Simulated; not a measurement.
# Cu_i (void) in SnO2 (P4_2/mnm), charge +2, part 2 of 2

Aim: the structure, spin and electronic states of Cu_i (void) in SnO2 (P4_2/mnm) with charge +2. The model is a cell of 72 host atoms with 1 Cu put in.

Plane-wave PAW DFT, r2SCAN; relaxation and single points of a defect supercell at fixed charge in a uniform background.

So far: Set-up; Geometry, r2SCAN.

### Step 3. Levels and charges at this geometry

Level of this step: plane-wave PAW DFT, r2SCAN; single point of a charged defect supercell on the structure relaxed with r2SCAN; PAW set soft_1.

Defect states can disperse in a cell of this size, so the energy is taken again at a 2×2×2 shifted mesh, on the relaxed structure. This run also reports how far each state near the gap is spread, and the spin density at the nuclei.

The sampling is now a 2×2×2 shifted mesh.

qp2_M1.point/input.yaml reads:

```yaml
crystal:
  checkpoint: "../qp2_M1.relax.run"
  host: checkpoint
total_charge: 2
basis:
  ecutwfc: 500
  xc_grid: 2
hamiltonian:
  xc: r2scan
  pseudopotentials: { kind: paw, paw: { folder: soft_1 } }
kpoints:
  mp_grid: { grid: [2, 2, 2], shift: [0.5, 0.5, 0.5] }
magnetization:
  spin_polarized: true
  initial_magnetization: 1
  spin_locking: { lock_magnetization: hard }
scf:
  occupations: { method: fermi_dirac, width: 0.01 }
  max_iter: 60
output:
  forces: true
  eigenvalues: true
  charged_corrections:
    epsilon: [4.6, 4.6, 4.91]
    static_epsilon: [13.48, 13.48, 10.42]
    defect_position: [0.0, 0.25, 0.75]
  eigenstates: { localisation: true }
  populations: true
  efg: {}
checkpoint:
  read: "../qp2_M1.relax.run"
  write: "../qp2_M1.point.run"
  compress: false
  write_wavefunctions: false
  write_every: 100000
```

The run is started by

```console
dft run input.yaml --threads 4 --pin off --max-ram 15073MiB --backend cpu --events-out ev --progress --plain --runs-dir out
```

Numbers of over 12 decimals in the logs are rounded to 6 here.

What it wrote:

```text
[...]
crystal.checkpoint: the structure is that of <dir>, a `relax` run, at its step 7: its result, under r2scan at a charge of 2 e; 73 atoms read, 0 with a starting moment; crystal.structure_sha256 for this input is
Sn: output.efg is read without spin–orbit coupling, which moves field gradients at and beside such atoms by some per cent and up to a factor of two; PAW files take it under magnetization.noncollinear and magnetization.spin_orbit
[...]
Crystal: 73 atoms, lattice volume = 869.415 Å³
Basis set: ecut = 500 eV, 22119 PW (Γ), exchange–correlation on 144×144×144 points (8 copies of the dense FFT grid, shifted against one another)
Bands: 394, of which v1, the nominal top of the filled ones, is band 321 counted from 1 (320 counted from 0)
Symmetry: 1 space group operations
[...]
k-points: 4 of 8 (time reversal used)
[...]
Stability of the state it starts from, as read at its close in the collinear treatment: not read, because the mixer in use, unlike msr1, does not test its closes by its own steps (another_mixer); its run was given moments
Starting moments: Σ|m| = 1 μB on 73 of 73 sites; this step starts from the density that it was given
[...]
SCF iter   6: F=-178881.776564 eV  HF=-178881.776564 eV  |F-HF|=8.99e-8  |Δ(HF+E_count)|=   8.63e-8  Δρ=2.18e-6 (↑2.04e-6 ↓2.18e-6)  dr2=5.97e-8  dr2_τ=1.42e-9  dr2_m=1.69e-10  M=1.000 μB ∫|m|=1.116 μB  ethr=1.56e-11  ⟨swp⟩=6.0  Hψ=10615  notcnv=0
SCF 1 converged in 6 iterations: F = -178881.776564 eV  dr2 = 5.97e-8
[...]
this state was not tested for a lower state beside it, because the mixer in use, unlike msr1, does not test its closes by its own steps (another_mixer; see scf.mixing.algorithm and scf.lower_state_search)
SCF converged after 6 iterations
Magnetization: 1.0000 μB (321.0000 up, 320.0000 down)
Absolute magnetization: 1.1134 μB (∫|ρ↑−ρ↓|, with the PAW one-centre terms)
[...]
Per-site moments (μB) at R_I (Å): [(0.000281137, 0.847779), (-0.000448582, 0.832591), (-0.000778071, 0.847779), [... 70 left out ...]
Free energy (F): -178881.776564 eV
[...]
Internal energy: -178881.776564 eV  (E = F + TS)
E sigma→0 (E₀):  -178881.776564 eV
Fermi energy:    10.313232 (↑ 10.681575, ↓ 10.313232) eV
[...]
--- Forces (eV/Å), atoms counted from 1 ---
  atom   1  Sn    -0.00007119     0.00113132     0.00211332
  atom   2  Sn    -0.00044709    -0.00620897     0.00191242
  [... 2 atoms left out ...]
  atom   5  O     -0.00008075     0.00481755    -0.00417841
  [... 7 atoms left out ...]
  atom  13  Sn     0.00057531    -0.00383529    -0.00154860
  atom  14  Sn     0.00153099     0.00086093     0.00055356
  atom  15  O     -0.00427655    -0.01094092     0.00097969
  [... 1 atom left out ...]
  atom  17  O      0.00485628     0.00131604    -0.00205393
  [... 14 atoms left out ...]
  atom  32  Sn     0.00066469     0.00297322    -0.00135573
  [... 16 atoms left out ...]
  atom  49  Sn    -0.00046077     0.00267514    -0.00042278
  [... 2 atoms left out ...]
  atom  52  O      0.00385453     0.01088981    -0.00084409
  [... 1 atom left out ...]
  atom  54  O      0.00066532    -0.00488553     0.00424945
  [... 18 atoms left out ...]
  atom  73  Cu     0.00025416    -0.00005909    -0.00031083
  max |Σ_I F_I| component: 1.19e-3 eV/Å
--- PAW observables at the nuclei: V_zz in 10²¹ V/m², potentials from the cell's mean, atoms counted from 1 ---
  [... 8 lines on atoms farther from the defect left out ...]
  atom   5  O  V_zz =    -8.570422   η = 0.0978   by run symmetry: allowed
            electrostatic potential = -626.879700 V   contact ρ = 2156.356848 e/Å³   contact ρ_s (e/Å³): all electrons +0.198262, valence +0.272441
  [... 14 lines on atoms farther from the defect left out ...]
  atom  13  Sn V_zz =    -7.372421   η = 0.7990   by run symmetry: allowed
[...]
atom  14  Sn V_zz =    -6.036378   η = 0.9740   by run symmetry: allowed
[...]
atom  15  O  V_zz =    +1.975291   η = 0.7496   by run symmetry: allowed
[...]
atom  17  O  V_zz =    -8.536517   η = 0.0919   by run symmetry: allowed
[...]
atom  32  Sn V_zz =    -6.038095   η = 0.9831   by run symmetry: allowed
[...]
atom  49  Sn V_zz =    -7.371986   η = 0.7996   by run symmetry: allowed
[...]
atom  52  O  V_zz =    +1.976100   η = 0.7497   by run symmetry: allowed
[...]
atom  54  O  V_zz =    -8.566292   η = 0.0974   by run symmetry: allowed
[...]
atom  73  Cu V_zz =   +11.687030   η = 0.0601   by run symmetry: allowed
[...]
F Makov-Payne    = n/a  (the rows are of the electrons' constant alone; dft place-levels tells what screens the charge)
[...]
--- Band table (eV; the first three rows and the last of 8) ---
[...]
[... further k-points left out ...]
--- Löwdin populations: 73 sites ---
  site symbol       q [e]    m [muB]
     0     Sn     12.1299    -0.0001
     1     Sn     12.1515    -0.0024
  [... 2 atoms left out ...]
     4      O      6.8644     0.0479
  [... 7 atoms left out ...]
    12     Sn     12.1781    -0.0040
    13     Sn     12.1515    -0.0024
    14      O      6.8343     0.1176
  [... 1 atom left out ...]
    16      O      6.8641     0.0497
  [... 14 atoms left out ...]
    31     Sn     12.1515    -0.0024
  [... 16 atoms left out ...]
    48     Sn     12.1781    -0.0040
  [... 2 atoms left out ...]
    51      O      6.8343     0.1176
  [... 1 atom left out ...]
    53      O      6.8644     0.0480
  [... 18 atoms left out ...]
    72     Cu     17.7722     0.5649
  spilling = 0.004944 (of n_electrons = 641.000000)
```

Wall time 7.1 min (4 threads of Arm Neoverse V1, shared host); peak memory 8.2 GiB; 26 min of CPU time.

Reading the cycles: dr2 is the Hartree energy of the density residual (eV), the measure of convergence; HF is the Harris–Foulkes estimate of the energy, which meets the free energy F at convergence.

Under r2SCAN at a 2×2×2 shifted mesh the largest force component on this structure is 0.01 eV/Å.

States next to the filling edge at the first k-point, on the run's own zero (eigenstates.tsv). The participation number counts the atoms that a state is spread over, of 73; bands count from 0.

| spin | band | energy (eV) | occupation | participation | largest share on | share |
| --- | --- | --- | --- | --- | --- | --- |
| down | 314 | 8.634 | 1.00 | 34.7 | O4 | 0.06 |
| down | 315 | 8.711 | 1.00 | 31.5 | O71 | 0.05 |
| down | 316 | 8.717 | 1.00 | 29.9 | O30 | 0.07 |
| down | 317 | 8.746 | 1.00 | 32.2 | O30 | 0.06 |
| down | 318 | 9.030 | 1.00 | 38.1 | O30 | 0.05 |
| down | 319 | 9.597 | 1.00 | 2.9 | Cu73 | 0.56 |
| down | 320 | 11.026 | 0.00 | 2.9 | Cu73 | 0.58 |
| down | 321 | 12.072 | 0.00 | 66.1 | Cu73 | 0.04 |
| down | 322 | 13.512 | 0.00 | 64.1 | Sn13 | 0.03 |
| down | 323 | 13.573 | 0.00 | 65.3 | Sn14 | 0.03 |
| down | 324 | 13.763 | 0.00 | 64.7 | Sn7 | 0.03 |
| up | 315 | 8.699 | 1.00 | 29.7 | O65 | 0.06 |
| up | 316 | 8.705 | 1.00 | 31.0 | O45 | 0.06 |
| up | 317 | 8.732 | 1.00 | 31.7 | O30 | 0.06 |
| up | 318 | 8.999 | 1.00 | 37.3 | O30 | 0.05 |
| up | 319 | 9.131 | 1.00 | 4.0 | Cu73 | 0.46 |
| up | 320 | 9.350 | 1.00 | 7.0 | Cu73 | 0.31 |
| up | 321 | 12.017 | 0.00 | 69.1 | Sn13 | 0.02 |
| up | 322 | 13.496 | 0.00 | 63.5 | Sn13 | 0.03 |
| up | 323 | 13.555 | 0.00 | 64.9 | Sn14 | 0.03 |
| up | 324 | 13.753 | 0.00 | 64.2 | Sn7 | 0.03 |
| up | 325 | 14.271 | 0.00 | 59.8 | Sn13 | 0.03 |

Under r2SCAN at the first k-point of a 2×2×2 shifted mesh, the highest filled state is spin down, spread over 3 of 73 atoms, and the lowest empty one, 1.43 eV above it, is spin down, spread over 3 of 73 atoms.

Löwdin populations of the atoms near the centre, and their excess over far atoms of the same element, which can also hold differences between inequivalent host sites (the log counts sites from 0):

```
atom  distance from the centre (Å)  electrons  excess
Cu73                          0.78     17.772       -
 O17                          1.78      6.864   0.011
 O54                          1.79      6.864   0.011
 O15                          2.01      6.834  -0.019
 O52                          2.01      6.834  -0.019
Sn14                          2.62     12.151   0.033
Sn32                          2.62     12.152   0.033
Sn13                          2.75     12.178   0.059
```

The largest moments in the atoms' spheres: Cu73 0.62, O52 0.08, O15 0.08, O17 0.04, O42 0.04, O54 0.04 μB.

Contact couplings A = (2/3) μ0 ge μB gN μN ρs / (2S h), for each element's most abundant magnetic isotope:

| atom | isotope | distance from the centre (Å) | contact spin density (e/Å³) | A (MHz) |
| --- | --- | --- | --- | --- |
| Cu73 | 63Cu | 0.78 | 1.14 | 201.2 |
| Sn20 | 119Sn | 3.47 | -0.140 | 34.8 |
| Sn14 | 119Sn | 2.62 | -0.140 | 34.8 |
| Sn2 | 119Sn | 3.46 | -0.138 | 34.3 |
| Sn32 | 119Sn | 2.62 | -0.138 | 34.3 |
| Sn49 | 119Sn | 2.76 | -0.125 | 31.1 |
| Sn13 | 119Sn | 2.75 | -0.125 | 31.1 |
| O52 | 17O | 2.01 | 0.240 | -21.5 |
| O15 | 17O | 2.01 | 0.239 | -21.5 |
| O17 | 17O | 1.78 | 0.208 | -18.6 |

From the caveats of place-levels on the r2SCAN run of this state at a 2×2×2 shifted mesh, each cut to its opening words:

- charge +2 (1 μB): it parts from the run at its places by a charge that spreads by about 2.5 Å along one vector (1.7 Å or more is wide), by its potential at epsilon [4.6, 4.6, [...]
- charge +2 (1 μB): its displacements don't fall off away from the defect: farther atoms stand 0.042 Å off the host's places
- charge +2 (1 μB): flagged: stability check not made

### Step 4. What came out

```
charge                                                                 : +2
total moment                                                           : 1.00 μB, locked in the input
energy gained in the first finished relaxation of this state as set up : 4.08 eV, from the start as set up
largest displacement from the places given at the start                : 0.79 Å
neighbours of Cu73                                                     : O 1.85, O 1.85, O 2.21, O 2.21, O 2.22, O 2.22 Å
correction by place-levels, image charge and alignment (r2SCAN)        : 1.21 eV
highest filled state at the first k-point                              : spin down, spread over 3 of 73 atoms
lowest empty state at the first k-point                                : 1.43 eV above it, spin down, spread over 3 of 73 atoms
largest moment in an atom's sphere                                     : 0.62 μB on Cu73
largest contact hyperfine coupling                                     : 201 MHz (63Cu, Cu73)
```

In words: At charge +2 the cell relaxes by 4.08 eV from its start (a figure that depends in part on that start) in its first finished relaxation; after the last one (r2SCAN) atoms stand up to 0.79 Å from the places given at the start; at the first k-point the highest filled state is spread over 3 of 73 atoms and the lowest empty one lies 1.43 eV above it. place-levels (r2SCAN) holds charge +2 at 1 μB, and puts (+2/+1) at 1.40 eV above the valence top, with a gap of 1.80 eV. The energy fell by 4.081 eV from the randomly displaced start; against the sites as typed, Cu73 ends farthest off, by 0.79 Å, once the mean shift is taken out. Cu73 ends 0.78 Å from where it was put, so the defect's name tells the start alone. Against a neutral run at the same places, place-levels reads the difference in charge as wide (2.50 Å where it is widest against the cell, wide from 1.66 Å); the carrier so read can be that of either run. Limits: r2SCAN makes the gap too small and tends to spread out bound carriers; spin–orbit coupling, which can matter with heavy atoms, is left out.

[Logs are printed without paths, hosts, clocks, repeated set-up lines and the standing remarks that a program may print on its own settings, such as how far it seeks lower states.]

[Hosts, paths, dates, database ids (printed as entryN), source tags and the programs' standing remarks are cut or masked in the printed files.]

[A defect's name tells the site on which it was built; relaxed atoms can leave that site.]

[For some hosts the program warned that the k-mesh of the response run may be too coarse for force constants and the static dielectric constant; such warnings are not shown here.]
